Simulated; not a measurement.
# SiS2 (I-42d): phonons and vibrational spectra

The cell of SiS2 (I-42d) is at rest. What are its phonons?

Program: an electronic-structure code. Level of theory: DFT PBEsol+D3(BJ), scalar-relativistic, plane waves, PAW. Results are calculated unless marked as measured.

### Step 1. The structure

The structure is tetragonal, space group I-42d (No. 122). Conventional cell: a = 5.291 Å, b = 5.291 Å, c = 8.697 Å, α = 90.00°, β = 90.00°, γ = 90.00°. Nearest to Si lie 4 S at 2.13 Å. S has 2 Si at 2.13 Å nearest. Farther neighbours and most contacts between anions are not listed.

Structure file:

```cif
data_structure
_symmetry_space_group_name_H-M 'I-42d'
_symmetry_Int_Tables_number 122
_cell_length_a 5.2909
_cell_length_b 5.2909
_cell_length_c 8.6974
_cell_angle_alpha 90.000
_cell_angle_beta 90.000
_cell_angle_gamma 90.000
_cell_volume 243.47
loop_
_atom_site_label
_atom_site_type_symbol
_atom_site_symmetry_multiplicity
_atom_site_Wyckoff_symbol
_atom_site_fract_x
_atom_site_fract_y
_atom_site_fract_z
_atom_site_occupancy
Si1 Si 4 a 0.00000 0.00000 0.00000 1
S1 S 8 d 0.24017 0.25000 0.12500 1
```

### Step 2. Linear response at the zone centre

The cell comes from relaxations at this level that are not shown. The zone centre is the only wavevector solved here; it holds the modes that light can see, as far as symmetry allows. The response to a homogeneous field gives the Born charges and the dielectric tensor, and its change with displacement the Raman tensors.

Input file input.yaml:

```yaml
crystal:
  lattice:
    - [-2.6454483323, 2.6454483323, 4.3486795926]
    - [2.6454483323, -2.6454483323, 4.3486795926]
    - [2.6454483323, 2.6454483323, -4.3486795926]
  atoms:
    - { symbol: Si, position: [0.0, 0.0, 0.0] }
    - { symbol: Si, position: [0.75, 0.25, 0.5] }
    - { symbol: S, position: [0.375, 0.3651654536, 0.4901654536] }
    - { symbol: S, position: [0.6348345464, 0.125, 0.0098345464] }
    - { symbol: S, position: [0.875, 0.8848345464, 0.5098345464] }
    - { symbol: S, position: [0.1151654536, 0.625, 0.9901654536] }
kpoints:
  mp_grid: { grid: [8, 8, 8] }
hamiltonian:
  xc: pbesol
  dispersion: d3bj
scf:
  occupations: { method: fixed }
output:
  eigenvalues: true
phonons:
  method: dfpt
  dielectric: true
  rigid_motions: translations
  raman: true
```

Started as:

```
$ dft run input.yaml --threads 4 --pin off --max-ram 7168MiB --backend cpu --events-out ev --progress --plain --runs-dir out
```

Numbers of over 12 decimals in the logs are rounded to 6 here.

Output:

```text
Engine: dft, aarch64-unknown-linux-gnu
Pseudopotentials: kind: paw
Pseudopotential: Si, paw, valence charge 4, recommended cutoff 420 eV (normal), Si.paw
Pseudopotential: S, paw, valence charge 6, recommended cutoff 420 eV (normal), S.paw
Functional definition: PBEsol
  exchange = pbesol_x
  correlation = pbesol_c
Crystal: 6 atoms, lattice volume = 121.735 Å³
Basis set: ecut = 420 eV, 2383 PW (Γ), exchange–correlation on 80×80×80 points (8 copies of the dense FFT grid, shifted against one another)
Bands: 22, of which v1, the nominal top of the filled ones, is band 16 counted from 1 (15 counted from 0)
Symmetry: 8 space group operations
k-points: 260 of 512 (irreducible under 1 space group operation, time reversal used)
Non-local potential: Si, projectors of the file, l = 0: 2, l = 1: 2, l = 2: 2
Non-local potential: S, projectors of the file, l = 0: 2, l = 1: 2, l = 2: 2
PAW form: soft (Blöchl's): semilocal exchange-correlation on the pseudo side does not see the compensation charge
PAW frozen core: Si, regenerated for the run's functional, and the local potential with it (the file was generated under x = pbe(κ = 0.804, μ = 0.219515), c = pbe(β = 0.066725))
PAW frozen core: S, regenerated for the run's functional, and the local potential with it (the file was generated under x = pbe(κ = 0.804, μ = 0.219515), c = pbe(β = 0.066725))
PAW one-centre angular grid: Si, 110 points (default); XC on 64 Gauss nodes
PAW one-centre angular grid: S, 110 points (default); XC on 64 Gauss nodes
Initial density: superposition of atomic densities (neutral atoms: chi_scale 0, normalization atom), corrected by the library's trained network
Initial wavefunctions: pseudopotential atomic-orbital guess
Functional: x = pbesol(κ = 0.804, μ = 0.123457), c = pbesol(β = 0.046)
SCF iter   1: F=—  HF=-4787.893722 eV  |F-HF|=—  |Δ(HF+E_count)|=         —  Δρ=3.81e-3  dr2=2.41e-2  ethr=1.77e-3  ⟨swp⟩=5.3  Hψ=28798  notcnv=0  defer=1030
preconditioner: auto → none  [insulator: Δε(μ)=2.489 eV  Ē_g=10.046 eV  n_scr=14 (ndim 8)  ℏωp=19.0 eV  f_vac=0.000  ε∞_Penn≈4.6]
SCF iter   2: F=—  HF=-4787.886578 eV  |F-HF|=—  |Δ(HF+E_count)|=   7.14e-3  Δρ=1.26e-3  dr2=1.91e-3  ethr=7.54e-5  ⟨swp⟩=2.5  Hψ=11897  notcnv=0  defer=1040
SCF iter   3: F=—  HF=-4787.886872 eV  |F-HF|=—  |Δ(HF+E_count)|=   2.94e-4  Δρ=5.84e-4  dr2=3.59e-4  ethr=5.96e-6  ⟨swp⟩=2.0  Hψ=8885  notcnv=0  defer=1040
SCF iter   4: F=—  HF=-4787.887011 eV  |F-HF|=—  |Δ(HF+E_count)|=   1.39e-4  Δρ=1.54e-4  dr2=2.69e-5  ethr=1.12e-6  ⟨swp⟩=2.0  Hψ=8128  notcnv=0  defer=943
SCF iter   5: F=—  HF=-4787.887022 eV  |F-HF|=—  |Δ(HF+E_count)|=   1.10e-5  Δρ=4.56e-5  dr2=1.22e-6  ethr=8.39e-8  ⟨swp⟩=2.1  Hψ=8112  notcnv=0  defer=462
SCF iter   6: F=—  HF=-4787.887025 eV  |F-HF|=—  |Δ(HF+E_count)|=   2.41e-6  Δρ=4.33e-6  dr2=1.32e-8  ethr=3.81e-9  ⟨swp⟩=2.5  Hψ=10038  notcnv=0  defer=445
SCF iter   7: F=—  HF=-4787.887025 eV  |F-HF|=—  |Δ(HF+E_count)|=   1.57e-8  Δρ=5.23e-7  dr2=3.50e-10  ethr=4.13e-11  ⟨swp⟩=2.0  Hψ=8807  notcnv=0  defer=445
SCF iter   8: F=-4787.887025 eV  HF=-4787.887025 eV  |F-HF|=1.82e-12  |Δ(HF+E_count)|=  1.63e-10  Δρ=6.93e-8  dr2=7.68e-12  ethr=1.00e-12  ⟨swp⟩=14.1  Hψ=41102  notcnv=0
SCF 1 converged in 8 iterations: F = -4787.887025 eV  dr2 = 7.68e-12
  greatest PAW one-centre occupation: 0.863 electrons in one spin orbital (limit 2), on the S atom at site 3 (counted from 0), in its partial waves of l = 0
NSCF: frozen V_eff on 3 k-points
DFPT response loops at Γ: preconditioner auto → none (the input reference at scf.mixing.eps_inf says where Resta's filter doesn't serve); β = 0.50; Broyden in place of MSR1
── the response to a field inside a basis, on 8×8×8 k-points: an SCF that follows is theirs, and a resumed run solves both again ──
Bands: 17, of which v1, the nominal top of the filled ones, is band 16 counted from 1 (15 counted from 0)
k-points: 56 of 512 (time reversal used)
Initial density: handed on by an earlier stage of this run
Initial wavefunctions: pseudopotential atomic-orbital guess (no wavefunctions were taken with the density)
Eigensolver: Dense (56 Hₖ)
SCF iter   1: F=—  HF=-4787.880388 eV  |F-HF|=—  |Δ(HF+E_count)|=         —  Δρ=6.57e-5  dr2=1.01e-6  ethr=1.00e-1
preconditioner: auto → none  [insulator: Δε(μ)=2.583 eV  Ē_g=8.951 eV  n_scr=14 (ndim 8)  ℏωp=19.0 eV  f_vac=0.000  ε∞_Penn≈5.5]
SCF iter   2: F=—  HF=-4787.880389 eV  |F-HF|=—  |Δ(HF+E_count)|=   1.24e-6  Δρ=3.26e-5  dr2=2.44e-7  ethr=3.16e-9
SCF iter   3: F=—  HF=-4787.880390 eV  |F-HF|=—  |Δ(HF+E_count)|=   4.64e-7  Δρ=4.12e-6  dr2=4.70e-8  ethr=7.63e-10
SCF iter   4: F=—  HF=-4787.880390 eV  |F-HF|=—  |Δ(HF+E_count)|=   1.29e-8  Δρ=6.29e-7  dr2=3.04e-10  ethr=1.47e-10
SCF iter   5: F=-4787.880390 eV  HF=-4787.880390 eV  |F-HF|=1.18e-11  |Δ(HF+E_count)|=  1.63e-10  Δρ=1.19e-7  dr2=7.33e-12  ethr=1.00e-12
SCF 1 converged in 5 iterations: F = -4787.880390 eV  dr2 = 7.33e-12
  greatest PAW one-centre occupation: 0.863 electrons in one spin orbital (limit 2), on the S atom at site 4 (counted from 0), in its partial waves of l = 0
DFPT response loops at Γ: mixed as the last ones told, above
DFPT response loops at Γ: mixed as the last ones told, above
SCF converged after 8 iterations
Free energy (F): -4787.887025 eV
[...]
pairwise dispersion correction: d3bj (s6 = 1.0, s8 = 2.9491, a1 = 0.4466, a2_bohr = 6.1742), with the weights of each atom's references fixed at the reference crystal's, and the forces and stress that the weights' published response gives there kept as a pressure on the atom's counted neighbours (hamiltonian.dispersion)
  ASR residual per site (eV/Å²): 1.19e-5 1.19e-5 1.74e-5 1.74e-5 1.74e-5 1.74e-5
  Γ frequencies (cm⁻¹): 0.00 0.00 0.00 126.23 126.23 176.44 202.05 225.50 225.50 276.10 327.36 403.50 463.01 492.97 497.40 497.40 552.02 552.02
  ε∞ (high-frequency dielectric tensor):
        5.854827    -0.000000    -0.000000
       -0.000000     5.854827     0.000000
       -0.000000     0.000000     6.039899
  ε⁰ (static dielectric tensor: ions relaxed, cell fixed):
        7.949479     0.000000    -0.000000
        0.000000     7.949479     0.000000
       -0.000000     0.000000     9.157749
  ε⁰ − ε∞ (ionic part):
        2.094652     0.000000    -0.000000
        0.000000     2.094652     0.000000
       -0.000000     0.000000     3.117850
  softest optical mode at Γ: 126.23 cm⁻¹; the repairs (sum rule, projections) moved no ω² at Γ by more than (0.76 cm⁻¹)²
  Born effective charges Z* (e; rows j = field, columns β = displacement):
    site 0:
         2.91868   -0.97123   -0.00000
         0.97123    2.91868   -0.00000
        -0.00000    0.00000    3.05151
    site 1:
         2.91868    0.97123   -0.00000
        -0.97123    2.91868    0.00000
        -0.00000   -0.00000    3.05151
    site 2:
        -0.99157   -0.00000    0.00000
        -0.00000   -1.92712   -0.78876
         0.00000   -0.75205   -1.52575
    site 3:
        -1.92712   -0.00000    0.78876
        -0.00000   -0.99157    0.00000
         0.75205    0.00000   -1.52575
    site 4:
        -0.99157    0.00000    0.00000
        -0.00000   -1.92712    0.78876
         0.00000    0.75205   -1.52575
    site 5:
        -1.92712   -0.00000   -0.78876
        -0.00000   -0.99157    0.00000
        -0.75205    0.00000   -1.52575
  Z* charge neutrality: 2.559e-3 e pre-enforcement
  solved inside a basis spanned on kpoints, on 8×8×8 k-points: ε∞ is read to err by 2.4e-2, Z* by 1.5e-2 e (field_mesh: kpoints solves on kpoints); Z* is corrected for what the basis lacks
  Raman tensors (in the event stream and the table raman_tensors.tsv): an entry may err by 9.8e-3 Å², one of the second-order susceptibility by 1.8e-2 pm/V (basis, points and sum rule); their sum over the sites missed zero by 6.483e-5 Å² ahead of its enforcement
  optical modes at Γ without the LO–TO term, one row a degenerate level:
      ω (cm⁻¹)  modes    IR ((D/Å)²/amu)  static Raman (Å⁴/amu)  depolarisation
        126.23      2             0.8022                73.7004           0.750
        176.44      1             0.0000                 0.0000               —
        202.05      1             3.4160                48.8007           0.750
        225.50      2             0.6325                59.3774           0.750
        276.10      1             0.0000                42.0747           0.750
        327.36      1             0.0000               972.5431           0.004
        403.50      1             0.0000                 0.0000               —
        463.01      1            20.2112                55.4892           0.750
        492.97      1             0.0000                28.1477           0.750
        497.40      2            37.8304                16.1053           0.750
        552.02      2             7.1365                11.3159           0.750
  optical modes at Γ + LO–TO along q̂ = [1.0000, 0.0000, 0.0000]:
      ω (cm⁻¹)  modes    IR ((D/Å)²/amu)  static Raman (Å⁴/amu)  depolarisation
        126.23      1             0.4011                36.8502           0.750
        129.80      1             0.2332                26.7301           0.750
        176.44      1             0.0000                 0.0000               —
        202.05      1             3.4160                48.8007           0.750
        225.50      1             0.3162                29.6887           0.750
        227.11      1             0.1876                24.0822           0.750
        276.10      1             0.0000                42.0747           0.750
        327.36      1             0.0000               972.5431           0.004
        403.50      1             0.0000                 0.0000               —
        463.01      1            20.2112                55.4892           0.750
        492.97      1             0.0000                28.1477           0.750
        497.40      1            18.9152                 8.0526           0.750
        533.48      1             4.9649                53.3525           0.750
        552.02      1             3.5682                 5.6579           0.750
        579.07      1            17.8151                46.2631           0.750
  optical modes at Γ + LO–TO along q̂ = [0.0000, 1.0000, 0.0000]:
      ω (cm⁻¹)  modes    IR ((D/Å)²/amu)  static Raman (Å⁴/amu)  depolarisation
        126.23      1             0.4011                36.8502           0.750
        129.80      1             0.2332                26.7301           0.750
        176.44      1             0.0000                 0.0000               —
[...]
403.50      1             0.0000                 0.0000               —
[...]
optical modes at Γ + LO–TO along q̂ = [0.0000, 0.0000, 1.0000]:
      ω (cm⁻¹)  modes    IR ((D/Å)²/amu)  static Raman (Å⁴/amu)  depolarisation
[...]
176.44      1             0.0000                 0.0000               —
        219.43      1             1.8457                30.2745           0.750
        225.50      2             0.6325                59.3774           0.750
        276.10      1             0.0000                42.0747           0.750
        327.36      1             0.0000               972.5431           0.004
        403.50      1             0.0000                 0.0000               —
        492.97      1             0.0000                28.1477           0.750
        497.40      2            37.8304                16.1053           0.750
        524.97      1            21.7816               205.9011           0.750
        552.02      2             7.1365                11.3159           0.750
[key lines of the parts left out:]
Fermi energy:    4.673844 eV
```

Elapsed: 20 min, on 4 threads of Arm Neoverse N1, shared host; peak memory 3 GiB.

This step gave:

```
gap on the k-mesh                                       : 2.532 eV
volume per atom                                         : 20.29 Å³
sum-rule residual before enforcement                    : 1.74e-5 eV/Å²
miss of the charge sum rule                             : 0.002559 e
estimated error of the dielectric tensor                : 0.02364
estimated error of the Born charges                     : 0.01516 e
point group                                             : -42m
highest optical mode at the zone centre (no LO-TO term) : 552.0 cm⁻¹
lowest optical zone-centre mode                         : 126.2 cm⁻¹
mean high-frequency dielectric constant                 : 5.917
largest Born charge (third of the trace)                : 2.963 e
mean static dielectric constant                         : 8.352
top of the zone-centre spectrum with the field          : 579.1 cm⁻¹
```

Without the LO-TO term. Patterns of degenerate modes are one choice out of their space. The modes at Γ (shares of kinetic energy by element, %):

```tsv
mode	frequency (cm⁻¹)	symmetry	Si %	S %
1	0.0	acoustic	30	70
2	0.0	acoustic	30	70
3	0.0	acoustic	30	70
4	126.2	E	6	94
5	126.2	E	6	94
6	176.4	A2	0	100
7	202.1	B2	26	74
8	225.5	E	42	58
9	225.5	E	42	58
10	276.1	B1	37	63
11	327.4	A1	0	100
12	403.5	A2	0	100
13	463.0	B2	44	56
14	493.0	B1	63	37
15	497.4	E	56	44
16	497.4	E	56	44
17	552.0	E	66	34
18	552.0	E	66	34
```

Displacements in mode 5 (126.2 cm⁻¹), the largest set to 1:
```
Si1 -0.20  0.29  0.00
Si2  0.24  0.26  0.00
S3   0.04 -0.76  1.00
S4  -0.06  0.52 -0.07
S5   0.04 -0.76 -1.00
S6  -0.06  0.52  0.07
```

Displacements in mode 17 (552.0 cm⁻¹), the largest set to 1:
```
Si1  0.00  1.00  0.00
Si2  1.00 -0.04  0.00
S3  -0.48  0.04  0.06
S4   0.04 -0.46 -0.06
S5  -0.48  0.04 -0.06
S6   0.04 -0.46  0.06
```

Optical modes at the zone centre, without and with the macroscopic field of the longitudinal modes; each column is sorted by frequency, so a row need not hold one and the same mode. Modes with and without the field, by row:

```tsv
rank among optical modes	no field (cm⁻¹)	q along (1, 0, 0) (cm⁻¹)	q along (0, 0, 1) (cm⁻¹)
1	126.2	126.2	126.2
2	126.2	129.8	126.2
3	176.4	176.4	176.4
4	202.1	202.1	219.4
5	225.5	225.5	225.5
6	225.5	227.1	225.5
7	276.1	276.1	276.1
8	327.4	327.4	327.4
9	403.5	403.5	403.5
10	463	463	493
11	493	493	497.4
12	497.4	497.4	497.4
13	497.4	533.5	525
14	552	552	552
15	552	579.1	552
```

Born charge (rows field, columns displacement) (e), principal values of the symmetric part by kind of site:

```tsv
atom	atoms with these values	low	middle	high	mean
Si1	2	2.92	2.92	3.05	2.96
S3	4	-2.52	-0.99	-0.93	-1.48
```

In full for S3:

```
-0.99  0.00  0.00
 0.00 -1.93 -0.79
 0.00 -0.75 -1.53
```

High-frequency dielectric tensor:

```
5.85 0.00 0.00
0.00 5.85 0.00
0.00 0.00 6.04
```

Static dielectric tensor (ions relaxed, fixed cell):

```
7.95 0.00 0.00
0.00 7.95 0.00
0.00 0.00 9.16
```

Transverse modes. Infrared lines, with heights relative to the strongest:

```tsv
position (cm⁻¹)	label	relative intensity
126	E	2.1
176	A2	0.0
202	B2	9.0
226	E	1.7
276	B1	0.0
327	A1	0.0
404	A2	0.0
463	B2	53
493	B1	0.0
497	E	100
552	E	19
```

Activity x (w_L - w)^4 (n + 1)/w, 532 nm, 300 K; modes without the macroscopic field alone. Raman lines, with heights relative to the strongest:

```tsv
position (cm⁻¹)	label	relative intensity
126	E	36
176	A2	0.0
202	B2	11
226	E	11
276	B1	5.6
327	A1	100
404	A2	0.0
463	B2	3.5
493	B1	1.6
497	E	0.9
552	E	0.6
```

Static second-order susceptibility (pm/V), twice the coefficient d of second-harmonic generation. Second order susceptibility, by row:

```tsv
field along	xx	yy	zz	yz	xz	xy
x	0	0	0	36.21	0	0
y	0	0	0	0	36.21	0
z	0	0	0	0	0	36.21
```

Before it was imposed, the acoustic sum rule was missed by 1.7e-5 eV/Å² and the charge sum rule by 0.0026 e. Small misses are needed for a sound result but don't prove that mesh and cutoff are converged. The lowest optical mode is real, 126 cm⁻¹.

### Step 3. Another isotope, element S, natural mass 32.06 amu

An isotope changes the mass and not the force constants, so no new electronic calculation is needed; the shifts show which modes move this element.

The same force constants with the mass of S changed from 32.060 to 33.968 u (phonopy, no LO-TO term). Both lists are sorted by frequency; levels can cross, so a row need not hold one and the same mode. Modes under 3 cm⁻¹ are left out. Isotope shifts, by row:

```tsv
q	rank	natural mass (cm⁻¹)	changed mass (cm⁻¹)
0 0 0	4	126.2	122.8
0 0 0	5	126.2	122.8
0 0 0	6	176.4	171.4
0 0 0	7	202.1	197.8
0 0 0	8	225.5	221.7
0 0 0	9	225.5	221.7
0 0 0	10	276.1	271
0 0 0	11	327.4	318
0 0 0	12	403.5	392
0 0 0	13	463	455.6
0 0 0	14	493	487.9
0 0 0	15	497.4	491.2
0 0 0	16	497.4	491.2
0 0 0	17	552	546.8
0 0 0	18	552	546.8
```

A mode of this element alone would shift by -2.85 %. The highest zone-centre frequency without the field goes from 552.0 to 546.8 cm⁻¹ (-0.9 %). The product of the frequency ratios over all optical modes at Γ is 0.751; the product rule, (m/m′)^(3k/2) (M′/M)^(3/2) with k = 4 such atoms and M the mass of the cell, gives 0.751.

### Step 4. Another isotope, element Si, natural mass 28.085 amu

The same for Si, from 28.09 to 29.97 u.

A mode of this element alone would shift by -3.20 %. The highest zone-centre frequency without the field goes from 552.0 to 540.4 cm⁻¹ (-2.1 %). The product of the frequency ratios over all optical modes at Γ is 0.848; the product rule, (m/m′)^(3k/2) (M′/M)^(3/2) with k = 2 such atoms and M the mass of the cell, gives 0.848.

### Step 5. Results

```yaml
space_group_within_0p01_a: I-42d
volume_per_atom: 20.3 Å³
gap_on_the_k_mesh: 2.53 eV
highest_optical_mode_at_the_zone_centre_no_lo_to_term: 552 cm⁻¹
top_of_the_zone_centre_spectrum_with_the_field: 579 cm⁻¹
lowest_optical_zone_centre_mode: 126 cm⁻¹
mean_high_frequency_dielectric_constant: 5.92
mean_static_dielectric_constant: 8.35
largest_born_charge_third_of_the_trace: 2.96 e
imaginary_modes_at_gamma_the_only_wavevector_solved: none
```

In words: The structure is stable against zone-centre distortions, since no mode there is imaginary; other wavevectors were not solved, so zone-boundary instabilities are untested. Without the field, the optical modes at Γ span 126 to 552 cm⁻¹. No dispersion was computed. The highest mode in this list at Γ, 552.0 cm⁻¹, has its largest share on Si (66 % of the kinetic energy). With the macroscopic field of the longitudinal modes the top of the zone-centre spectrum lies at 579 cm⁻¹, against 552 cm⁻¹ without it. Lattice motion raises the mean dielectric constant from 5.917 to 8.352. The strongest infrared line is at 497 cm⁻¹. Averaged over orientations, the strongest Raman line at 532 nm and 300 K is at 327 cm⁻¹, among the modes without the field; their longitudinal partners can be Raman active too. In the phonons the program treats the change of the C6 weights of the dispersion term with coordination only in part. These are harmonic frequencies at zero temperature: anharmonic shifts, linewidths and thermal expansion are left out.

[Logs are printed without paths, hosts, clocks, repeated set-up lines and the standing remarks that a program may print on its own settings, such as how far it seeks lower states.]

[Hosts, paths, dates, database ids (printed as entryN), source tags and the programs' standing remarks are cut or masked in the printed files.]
